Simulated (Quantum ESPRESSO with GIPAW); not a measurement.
# From a shielding tensor to span, skew and asymmetry: 19F in KZnF3

A GIPAW calculation (PBE, plane-wave PAW, Quantum ESPRESSO with GIPAW in a patched development version; no macroscopic shape term) gives this shielding tensor, in ppm and Cartesian axes, for one F site of KZnF3 (atom 3; bound to Zn2K4; site symmetry 4/mmm):

```
    320.13        0.00        0.00
      0.00      352.82        0.00
      0.00        0.00      320.13
```

The cell is the Pm-3m form of a database entry, atoms relaxed, static and at 0 K.

To turn shieldings into shifts, lines fitted to measured solids are used. 19F: δ = (115.5 − σ) / 1.179, zero at CFCl3, fitted to 7 measured values, from BaF2, CdF2, KF, LiF, MgF2, NaF and ZnF2, with a scatter of 6.5 ppm r.m.s. (CaF2 fall off this line, as semilocal functionals put their cations' empty d or f shells too low, and are left out), on σ without the shape term. Kinds of site that fitted badly were split off after the misses were seen, so the scatter is that of the points kept.

**Task.** Find the isotropic shielding, the principal values, span and skew, and the reduced anisotropy and asymmetry, and turn them into shifts.

1. The isotropic value is a third of the trace: (320.13 + 352.82 + 320.13) / 3 = 331.0 ppm.

2. Line positions depend to first order on the symmetric part alone, (σ + σᵀ)/2, which here differs from the tensor by rounding at most. Less the isotropic value it is

```
    -10.90        0.00        0.00
      0.00       21.79        0.00
      0.00        0.00      -10.90
```

3. For this traceless matrix D, let p = tr(D²)/6 = 118.7 and q = det(D)/2 = 1294. With φ = arccos(q / p^(3/2)) / 3 = 0.00°, the eigenvalues are 2√p cos(φ + 120°·m): 21.8, -10.9 and -10.9. So σ11 = 320.1, σ22 = 320.1 and σ33 = 352.8 ppm.

4. Span Ω = σ33 − σ11 = 32.7 ppm. Skew κ = 3(σ_iso − σ22)/Ω = 1.00.

5. In the Haeberlen order, zz is the value farthest from σ_iso (352.8), yy the nearest (320.1). The reduced anisotropy is σ_zz − σ_iso = 21.8 ppm and η = (σ_yy − σ_xx)/(σ_zz − σ_iso) = 0.00. η = 0 and κ = ±1 follow from the axis through the site.

6. On the shift scale δ = (115.5 − σ) / 1.179: δ_iso = -182.8 ppm, δ11 = -173.5, δ22 = -173.5, δ33 = -201.2 ppm. From the shielding alone, a static powder pattern of a rigid site has its edges at δ11 and δ33 and its peak at δ22; dipolar couplings among these abundant spins would blur it. The line's scatter, 6.5 ppm, is the least error to expect on δ_iso. The slope was fitted to isotropic values, so its use on principal values is an assumption.

Wall times in the study that this comes from, which may hold more runs than are used here (PBE, KZnF3, 5 atoms, k-mesh 5×5×5, cutoff 55 Ry), all on 4 MPI ranks of Arm Neoverse V1, shared host:

| program | run | wall time |
| --- | --- | --- |
| Quantum ESPRESSO's pw.x | SCF | 14 s |
| Quantum ESPRESSO's gipaw.x | NMR shieldings | 80 s |

Each time is that of one step. Some steps read the files of earlier runs, which need not all be listed here.

[Banner, clock, file and message-heading lines were taken out of the pw.x and gipaw.x logs.]

[Logs are printed without paths, hosts, clocks, repeated set-up lines and the standing remarks that a program may print on its own settings, such as how far it seeks lower states.]

[Hosts, paths, dates, database ids (printed as entryN), source tags and the programs' standing remarks are cut or masked in the printed files.]

[This study's Quantum ESPRESSO runs used a patched development version (8.0dev).]
